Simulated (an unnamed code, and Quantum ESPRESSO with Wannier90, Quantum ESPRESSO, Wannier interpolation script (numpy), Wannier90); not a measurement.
# Do two codes agree on the Hall response of FeCo?

Aim: run one cell of FeCo through two programs and see how far the Hall conductivities agree.

Program: unnamed code, and Quantum ESPRESSO with Wannier90. Level of theory: PBE, plane waves, spinors with spin–orbit coupling; Wannier interpolation. Results are calculated unless marked as measured.

### 1. Starting point

The structure is cubic, space group Pm-3m (No. 221). The conventional cell has a = 2.857 Å, b = 2.857 Å, c = 2.857 Å, α = 90.00°, β = 90.00°, γ = 90.00°. Nearest to Fe lie 8 Co at 2.47 Å. Co has 8 Fe at 2.47 Å nearest. Farther neighbours are not listed.

The cell is taken from the Crystallography Open Database. 

### 2. Self-consistent run, the unnamed code

Anomalous and spin Hall currents need spin–orbit coupling here, so the states are spinors from the start. The run fixes the density and the energy scale for the windows of the Wannier step. With the coupling on, the direction of the moments lowers the symmetry and decides which components may be finite. A path through the zone is solved too, as a test for the model.

Starting order: parallel moments, majority spin along (0.00, 0.00, 1.00).

Contents of input.yaml:

```yaml
crystal:
  lattice:
    - [2.857, 0.0, 0.0]
    - [0.0, 2.857, 0.0]
    - [0.0, 0.0, 2.857]
  atoms:
    - { symbol: Fe, position: [0.5, 0.5, 0.5], spin: 2.8, spin_axis: [0.0, 0.0, 1.0] }
    - { symbol: Co, position: [0.0, 0.0, 0.0], spin: 2.0, spin_axis: [0.0, 0.0, 1.0] }
kpoints:
  mp_grid: { grid: [7, 7, 7] }
  band_path:
    path:
      - [0.0, 0.0, 0.0]
      - [0.0, 0.5, 0.0]
      - [0.5, 0.5, 0.0]
      - [0.0, 0.0, 0.0]
      - [0.5, 0.5, 0.5]
      - [0.0, 0.5, 0.0]
    npoints: 15
scf:
  occupations: { method: fermi_dirac, width: 0.05 }
  n_extra_bands: 21
  max_iter: 120
hamiltonian:
  xc: pbe
  pseudopotentials: { kind: nc_fr }
magnetization:
  noncollinear: true
  spin_orbit: true
basis:
  ecutwfc: 1040.0
output:
  write_bands: true
  eigenvalues: true
checkpoint:
  write: ck
```

Command:

```console
$ dft run input.yaml --threads 2 --pin off --max-ram 6144MiB --backend cpu --events-out ev --progress --plain --runs-dir out
```

Numbers of over 12 decimals in the logs are rounded to 6 here.

Output:

```text
Warning: basis.ecutwfc = 1040 eV is below the records' recommended 1306.14654 eV, and the density's cutoff is lower with it unless basis.ecutrho_ratio is high enough to keep the records' density cutoff: compare with a run at a higher cutoff
scf.n_extra_bands = 21 over 33 filled bands (N_el = 33.0): the run solves 54 bands
Engine: dft, aarch64-unknown-linux-gnu
Pseudopotentials: kind: nc_fr
[...]
k-point 0: bands = [... 29 lower, 17.2870, 17.3093, 17.3534, 17.3901, 19.2340, 19.2350, 19.9299, 19.9685, ... 17 higher]
  k-point 1: bands = [... 29 lower, 17.2089, 17.2261, 17.2813, 17.3656, 19.0214, 19.3123, 19.5325, 19.6081, ... 17 higher]
  k-point 2: bands = [... 29 lower, 16.9269, 17.1886, 17.2546, 17.6442, 18.4173, 18.7717, 18.8447, 19.4824, ... 17 higher]
  k-point 39: bands = [... 29 lower, 16.3920, 16.4368, 16.4493, 19.0240, 19.0264, 19.9044, 19.9066, 22.7021, ... 17 higher]
[key lines of the parts left out:]
SCF converged after 17 iterations
Magnetization: |M| = 4.5521 μB,  M = (+0.0000, -0.0000, +4.5521) μB
Free energy (F): -7574.040079 eV
Fermi energy:    18.413932 eV
```

Elapsed: 57 s, on 2 threads of Arm Neoverse V1, shared host; peak memory 0.55 GiB; 1.9 min of CPU time.

This step gave:

```yaml
fermi_energy: 18.41 eV
magnetization: 4.552 μB
```

The run ends ferromagnetic, in the typed pattern.

The cutoff lies under the one recommended for these potentials, to save time; total energies need not be converged at it.

### 3. The Wannier set

The dense sums are done on a tight-binding model made from this coarse mesh. The frozen window covers the Fermi energy, where the model has to be best; the outer window reaches high to give the trial orbitals states to project on.

Trial orbitals: Fe 4s, Fe 4p, Fe 3d, Co 4s, Co 4p and Co 3d (36 spinor functions). The windows are counted from the Fermi energy of the run before: outer to 48.0 eV above it, frozen to 3.0 eV.

input.yaml, the sections that differ from step 2:

```yaml
kpoints:
  mp_grid: { grid: [7, 7, 7] }
checkpoint:
  read: ck
  post_process_only: true
output:
  wannier:
    kmesh: [5, 5, 5]
    projections:
      - { species: Fe, l: s, shell: 4 }
      - { species: Fe, l: p, shell: 4 }
      - { species: Fe, l: d, shell: 3 }
      - { species: Co, l: s, shell: 4 }
      - { species: Co, l: p, shell: 4 }
      - { species: Co, l: d, shell: 3 }
    seedname: w
    disentanglement:
      window: [9.17, 66.41]
      frozen_window: [9.17, 21.41]
      conv_tol: 1.0e-07
      mix: 1.0
    minimise: true
    conv_tol: 1.0e-05
    max_iter: 1500
    write_tb: true
    ahc: { kmesh: [15, 15, 15], sigma_tolerance_s_per_cm: 50.0 }
# crystal, scf, hamiltonian, magnetization, basis: as in step 2
```

Output:

```text
[...]
Fe: the file doesn't list 4p, so it is added from the neutral free atom
Co: the file doesn't list 4p, so it is added from the neutral free atom
[...]
Crystal: 2 atoms, lattice volume = 23.320 Å³
Basis set: ecut = 1040 eV, 1791 PW (Γ)
Bands: 54, of which v1, the nominal top of the filled ones, is band 33 counted from 1 (32 counted from 0)
Symmetry: 8 space group operations + 8 with time reversal
[...]
k-point 2: bands = [... 29 lower, 16.9269, 17.1886, 17.2546, 17.6442, 18.4173, 18.7717, 18.8447, 19.4824, ... 17 higher]
  k-point 39: bands = [... 29 lower, 16.3920, 16.4368, 16.4493, 19.0240, 19.0264, 19.9044, 19.9066, 22.7021, ... 17 higher]
Wannier search: line search 1 of at most 1500: gauge-dependent spread (as the search counts it) 12.6180165 Å², largest recent change 5.2e0 Å² and fall left 2.8e-2 Å² against conv_tol 1.0e-5 Å², 0 stops escaped
[key lines of the parts left out:]
Magnetization: |M| = 4.5521 μB,  M = (-0.0000, -0.0000, +4.5521) μB
Free energy (F): -7574.040079 eV
Fermi energy:    18.413932 eV
```

Run time: 2.4 min. Hardware: 2 threads; peak memory 1.4 GiB.

Read from the output:

```yaml
gauge_invariant_spread: 20.05 Å²
total_spread: 24.80 Å²
line_searches_of_the_spread: 30
subspace_iterations: 45
mean_miss_of_frozen_states_between_mesh_points: 0.004687 eV
```

The run warns that some states missed the solver's threshold; the test on the path below shows whether that reached the model.

### 4. Sums over the zone

Now the model is summed over the zone. Several meshes show the convergence; the finer ones use the symmetry of the state to skip equivalent points.

A script picks the subspace from the projections, lowers the spread by a short descent, and takes spin and orbital operators from the orthonormalised projections. Pairs of states closer than 0.02 eV are damped in the spin and orbital sums (the key broadening serves the optics alone). Meshes are rounded to multiples of the Wannier mesh, and the results are averaged over the point group, which imposes its zeros and equalities. The tops of the windows are set anew from the energies on the Wannier mesh. The key l_leaves_out drops the listed p shells from the orbital operator. Vectors are given as (σ_yz, σ_zx, σ_xy). The axis is that of the majority spin, which the programs print as a positive magnetization (up less down electrons); the magnetic moment of electrons points against their spin, so papers that count along it give the other sign.

Contents of berry.in:

```
seed = w
model = projections
fermi_energy = 18.41393
temperature = 100
threads = 2
electrons = 17
moments = 0.000 -0.000 2.747  -0.000 -0.000 1.787
meshes = 20 20 20  40 40 40  65 65 65
reduce_mesh = true
outer_window = 9.17 66.16
frozen_window = 9.17 21.41
subspace_iterations = 15
spread_steps = 150
start = atomic
l_leaves_out = 2 5  # p shells of the metals
broadening = 0.1
plane = -0.0 -0.5 -0.5  0 1 0  0 0 1
plane_points = 61
node_window = 0.2
node_mesh = 14
tight_binding_limit = true
bands_file = bands.tsv
path = 0 0 0  0 0.5 0  0.5 0.5 0  0 0 0  0.5 0.5 0.5  0 0.5 0
check_window = 1.5
```

Command:

```console
$ python berry.py berry.in
```

Output:

```text
Wannier interpolation of Berry-phase quantities

 bands 88, functions 36, k-points 125 (5 5 5), neighbours 6
 states in the outer window: 64 to 71; frozen: 20 to 24
 subspace: Omega_I = 20.1129 A^2 after 15 iterations; least singular value of the projections 7.36e-02; spread descent 47 steps; share on the trial orbitals 0.9892
 total spread 32.7266 A^2
   n      centre (A)                     spread (A^2)
   1    1.4285    1.4285    1.4285     1.3127
   2    1.4285    1.4285    1.4285     1.3121
   3    1.4285    1.4285    1.4285     1.4903
   4    1.4285    1.4285    1.4285     1.5492
   5    1.4285    1.4285    1.4285     1.4904
   6    1.4285    1.4285    1.4285     1.5493
[...]
sums are averaged over 16 operations of the point group (8 with time reversal)
 Fermi level of the model for 17 electrons at 100 K: 18.4246 eV (+11 meV from the typed one)

 bands on the path within 1.5 eV of the Fermi level: miss against the run's own, r.m.s. 5.4 meV, largest 39 meV (1187 levels)
 model ready after 22 s

 anomalous Hall conductivity at the Fermi level (S/cm)
   mesh            T = 0: yz          zx          xy    |  T: yz          zx          xy       seconds   points summed
   20   20   20          0.0         0.0      -270.0  |         0.0         0.0      -294.7      11.6      8000
   40   40   40          0.0         0.0      -489.4  |         0.0         0.0      -414.9      13.5      9375
   65   65   65          0.0         0.0      -207.3  |         0.0         0.0      -237.3      34.6     24500
 mesh 20 20 20: spin Hall z:xy x:yz y:zx      -3.0     653.8     783.8; orbital    2035.7    2007.6    1998.6; Nernst   0.000   0.000   0.179
 mesh 40 40 40: spin Hall z:xy x:yz y:zx      10.0     648.8     825.6; orbital    2075.1    2005.1    1934.6; Nernst   0.000   0.000   0.087
 mesh 65 65 65: spin Hall z:xy x:yz y:zx      -1.2     645.3     779.1; orbital    2039.5    2009.9    1974.3; Nernst   0.000   0.000   0.799
 without the off-diagonal position elements, mesh 40 40 40, at T:         0.0         0.0      -411.1
 largest part removed by the averaging on the shifted mesh 20 20 20 (noise of model and mesh): ahc 33, shc 140, ohc 22

 at the Fermi level, T = 100 K: states below 16.999, density of states 1.312 /eV a cell
 anomalous Nernst conductivity yz zx xy (A/(m K)):     0.000     0.000     0.799
 plasma energies xx yy zz (eV):    6.619    6.619    6.595
 spin moment of the model (muB):    0.000    0.000    4.627
 orbital moment about the atoms (muB):   0.0000   0.0000   0.1388
 spin Hall conductivity ((hbar/e) S/cm); rows current, columns field
   x         0.0        0.0        0.0
             0.0        0.0      645.3
             0.0     -779.1        0.0
   y         0.0        0.0     -645.3
             0.0        0.0        0.0
           779.1        0.0        0.0
   z         0.0       -1.2        0.0
             1.2        0.0        0.0
             0.0        0.0        0.0
 orbital (atom-centred) Hall conductivity ((hbar/e) S/cm); rows current, columns field
   x         0.0        0.0        0.0
             0.0        0.0     2009.9
             0.0    -1974.3        0.0
   y         0.0        0.0    -2009.9
             0.0        0.0        0.0
          1974.3        0.0        0.0
   z         0.0     2039.5        0.0
         -2039.5        0.0        0.0
             0.0        0.0        0.0
[...]
curvature map on 61 x 61 points: largest |Omega| x y z (A^2)        0.0       70.6       43.1

 touching points of neighbouring bands within 0.2 eV: 5 found (6 s; the search isn't exhaustive)
    k (fractional)              lower band  E-EF (eV)  Chern number
   0.3807  -0.0111   0.0000       19      -0.044 line or unresolved
  -0.0111   0.3807   0.0000       19      -0.044 line or unresolved
   0.0000   0.0000   0.4431       20      -0.188 line or unresolved
  -0.0133   0.3697   0.0000       19      -0.003 line or unresolved
   0.3697  -0.0133   0.0000       19      -0.003 line or unresolved

 done after 104 s
```

Run time: 1.7 min. Hardware: 2 threads; peak memory 0.58 GiB.

The model follows the run's bands within 1.5 eV of the Fermi energy to 5.4 meV r.m.s. and 39 meV at worst, inside the 50 and 400 meV that were set as limits.

On the meshes from coarse to fine the Hall conductivity along the spin axis at 100 K reads -295, -415 and -237 S/cm. The last step changes it by about 75 %, so the sum is not converged.

On the meshes from coarse to fine the spin Hall component z:xy at 100 K reads -3, 10 and -1 (hbar/e) S/cm. The value is small, and the last step changes it by about 11.

T = 100 K, mesh [65, 65, 65]. The anomalous Hall conductivity, xy by shift of the Fermi energy, zero at the neutral filling:

| shift of the Fermi energy (eV) | anomalous Hall conductivity, xy (S/cm) |
| --- | --- |
| -1.50 | 970 |
| -1.35 | -57.2 |
| -1.20 | -661 |
| -1.05 | -73.9 |
| -0.95 | -223 |
| -0.80 | 165 |
| -0.65 | -145 |
| -0.50 | -148 |
| -0.35 | -113 |
| -0.20 | -230 |
| -0.05 | -235 |
| 0.00 | -237 |
| 0.05 | -265 |
| 0.20 | -1.8 |
| 0.35 | -778 |
| 0.50 | -848 |
| 0.65 | -321 |
| 0.80 | 676 |
| 0.95 | -98.2 |
| 1.05 | 201 |
| 1.20 | 272 |
| 1.35 | 112 |
| 1.50 | -310 |

T = 100 K, mesh [65, 65, 65]. The spin Hall conductivity, z:xy by shift of the Fermi energy, zero at the neutral filling:

shift of the Fermi energy (eV), spin Hall conductivity, z:xy ((hbar/e) S/cm) and a bar from the least value:
```
    -1.50        247 ################
    -1.40        122 ########
    -1.35        140 ##########
    -1.25        151 ##########
    -1.20        129 #########
    -1.10        196 #############
    -1.00        281 ##################
    -0.95        177 ############
    -0.85         52 ####
    -0.75         27 ###
    -0.70         33 ###
    -0.60         41 ####
    -0.55         33 ###
    -0.45         28 ###
    -0.35         37 ####
    -0.30         31 ###
    -0.20        -24 
    -0.10        -19 
    -0.05         -8 #
     0.00         -1 #
     0.05         -1 #
     0.10         39 ####
     0.20        207 #############
     0.30         89 #######
     0.35        -23 
     0.45         42 ####
     0.55          1 #
     0.60         96 #######
     0.70        436 ###########################
     0.75        356 ######################
     0.85        494 ##############################
     0.95        345 #####################
     1.00        218 ##############
     1.10         48 ####
     1.20         96 #######
     1.25        136 #########
     1.35        175 ############
     1.40        196 #############
     1.50        316 ####################
```

### 5. SCF on spinors, Quantum ESPRESSO

The second program starts from the same cell and the same pattern of moments (typed as fractions of the valence charge, somewhat larger).

Starting order: parallel moments, majority spin along (0.00, 0.00, 1.00).

Contents of scf.in:

```
&control
  calculation = 'scf', prefix = 'w', outdir = './tmp', pseudo_dir = './pseudo'
/
&system
  ibrav = 0, nat = 2, ntyp = 2
  ecutwfc = 82
  occupations = 'smearing', smearing = 'fd', degauss = 0.003675
  nbnd = 55
  noncolin = .true., lspinorb = .true.
  starting_magnetization(1) = 0.262, angle1(1) = 0.0000, angle2(1) = 0.0000
  starting_magnetization(2) = 0.176, angle1(2) = 0.0000, angle2(2) = 0.0000
/
&electrons
  conv_thr = 1e-09, mixing_beta = 0.4, mixing_mode = 'plain', electron_maxstep = 100
/
CELL_PARAMETERS angstrom
 2.85700000 0.00000000 0.00000000
 0.00000000 2.85700000 0.00000000
 0.00000000 0.00000000 2.85700000
ATOMIC_SPECIES
 Fe 1.0 Fe.upf
 Co 1.0 Co.upf
ATOMIC_POSITIONS crystal
 Fe 0.50000000 0.50000000 0.50000000
 Co 0.00000000 0.00000000 0.00000000
K_POINTS automatic
 7 7 7 0 0 0
```

Command:

```console
$ OMP_NUM_THREADS=1 mpirun -n 2 pw.x -nk 2 -in scf.in > scf.out
```

Output:

```text
[excerpt: banner, timings and solver notes left out]
Program PWSCF v.7.5 starts
     bravais-lattice index     =            0
     lattice parameter (alat)  =       5.3989  a.u.
     unit-cell volume          =     157.3719 (a.u.)^3
     number of atoms/cell      =            2
     number of atomic types    =            2
     number of electrons       =        33.00
     number of Kohn-Sham states=           55
[...]
Called by *egterg:
     Called by h_psi:
     General routines
     Parallel routines
=------------------------------------------------------------------------------=
   JOB DONE.
=------------------------------------------------------------------------------=
=------------------------------------------------------------------------------=
   JOB DONE.
=------------------------------------------------------------------------------=
[key lines of the parts left out:]
total magnetization       =     0.00     0.00     4.55 Bohr mag/cell
!    total energy              =    -556.69030473 Ry
the Fermi energy is    18.4146 ev
convergence has been achieved in  12 iterations
```

Read from the output:

```
Fermi energy           : 18.41 eV
magnetization          : 0, 0, 4.55 μB
absolute magnetization : 4.89 μB
```

The run ends ferromagnetic, in the typed pattern.

### 6. States on the Wannier mesh

This interface needs every point of a uniform mesh, without symmetry, and many empty states for the outer window.

Contents of nscf.in:

```
&control
  calculation = 'nscf', prefix = 'w', outdir = './tmp', pseudo_dir = './pseudo', verbosity = 'low'
/
&system
  ibrav = 0, nat = 2, ntyp = 2
  ecutwfc = 82
  occupations = 'smearing', smearing = 'fd', degauss = 0.003675
  nbnd = 90
  noncolin = .true., lspinorb = .true.
  starting_magnetization(1) = 0.262, angle1(1) = 0.0000, angle2(1) = 0.0000
  starting_magnetization(2) = 0.176, angle1(2) = 0.0000, angle2(2) = 0.0000
  nosym = .true., noinv = .true.
/
&electrons
  conv_thr = 1e-09, mixing_beta = 0.4, mixing_mode = 'plain', electron_maxstep = 100, diago_full_acc = .true.
/
CELL_PARAMETERS angstrom
 2.85700000 0.00000000 0.00000000
 0.00000000 2.85700000 0.00000000
 0.00000000 0.00000000 2.85700000
ATOMIC_SPECIES
 Fe 1.0 Fe.upf
 Co 1.0 Co.upf
ATOMIC_POSITIONS crystal
 Fe 0.50000000 0.50000000 0.50000000
 Co 0.00000000 0.00000000 0.00000000
K_POINTS crystal
125
 0.0000000000 0.0000000000 0.0000000000 0.00800000
 0.0000000000 0.0000000000 0.2000000000 0.00800000
 0.0000000000 0.0000000000 0.4000000000 0.00800000
 ... (the rest of the uniform mesh)
```

Command:

```console
$ OMP_NUM_THREADS=1 mpirun -n 2 pw.x -nk 2 -in nscf.in > nscf.out
```

Output:

```text
[excerpt: banner, timings and solver notes left out]
[banner, memory and clock lines left out]
     bravais-lattice index     =            0
     lattice parameter (alat)  =       5.3989  a.u.
     unit-cell volume          =     157.3719 (a.u.)^3
     number of atoms/cell      =            2
     number of atomic types    =            2
     number of electrons       =        33.00
     number of Kohn-Sham states=           90
     kinetic-energy cutoff     =      82.0000  Ry
     charge density cutoff     =     328.0000  Ry
[...]
new r_m :   0.3572 (alat units)  1.9287 (a.u.) for type    2
     The potential is recalculated from file :
     ./tmp/w.save/charge-density
     Starting wfcs are   40 randomized atomic wfcs +   50 random wfcs
     Band Structure Calculation
     End of band structure calculation
     Number of k-points >= 100: set verbosity='high' to print the bands.
     the Fermi energy is    18.4036 ev
     (compare with:    18.4146 eV, computed in scf)
     XML data file, pseudopotentials, collected wavefunctions
```

### 7. The interface to Wannier90

Overlaps between neighbouring points give spreads and the position operator; the spin matrices serve the spin current.

Contents of pw2wan.in:

```
&inputpp
  outdir = './tmp', prefix = 'w', seedname = 'w'
  write_mmn = .true., write_amn = .true., write_spn = .true., spn_formatted = .true.
/
```

Command:

```console
$ OMP_NUM_THREADS=1 mpirun -n 2 pw2wannier90.x -in pw2wan.in > pw2wannier90.out
```

Output:

```text
[excerpt: banner, timings and solver notes left out]
[banner, memory and clock lines left out]
     Reading nscf_save data
     ./tmp/w.save/
     IMPORTANT: XC functional enforced from input :
     Exchange-correlation= PBE
                           (   1   4   3   4   0   0   0)
     Any further DFT definition will be discarded
     Please, verify this is what you really want
     Reading collected, re-writing distributed wavefunctions
      Spin CASE ( non-collinear )
  Wannier mode is: standalone
  -----------------
  *** Reading nnkp
  -----------------
[...]
0.500000    0.500000    0.500000  1  1  1    1.000000
[... cut ...]
  *** Compute  A projections
  Number of local k points =      125
  AMN calculated
  ---------------
  *** Compute  M
  ---------------
  Number of local k points =      125
  MMN calculated
  ------------------
  *** Compute  Spin
  ------------------
  Number of local k points =      125
  SPIN calculated
  *** Orbital terms are not computed
  *** SHC terms are not computed
  ----------------
  *** Write bands
  ----------------
  *** Plot info is not printed
  *** Parity info is not printed
  ------------
  *** Stop pp
  ------------
     Internal routines:
     Internal routines:
```

(Continued in part 2 of 2.)

[Logs and program files are shortened in this print: banners, set-up blocks, solver, clock and traceback lines can be left out without a mark of their own.]

[Logs are printed without paths, hosts, clocks, repeated set-up lines and the standing remarks that a program may print on its own settings, such as how far it seeks lower states.]

[Hosts, paths, dates, database ids (printed as entryN), source tags and the programs' standing remarks are cut or masked in the printed files.]

[Where a cell is said to come from a database of computed structures, the database is the Materials Project.]

[Lattice constants of own cells that a recipe calls measured were typed without a cited source.]
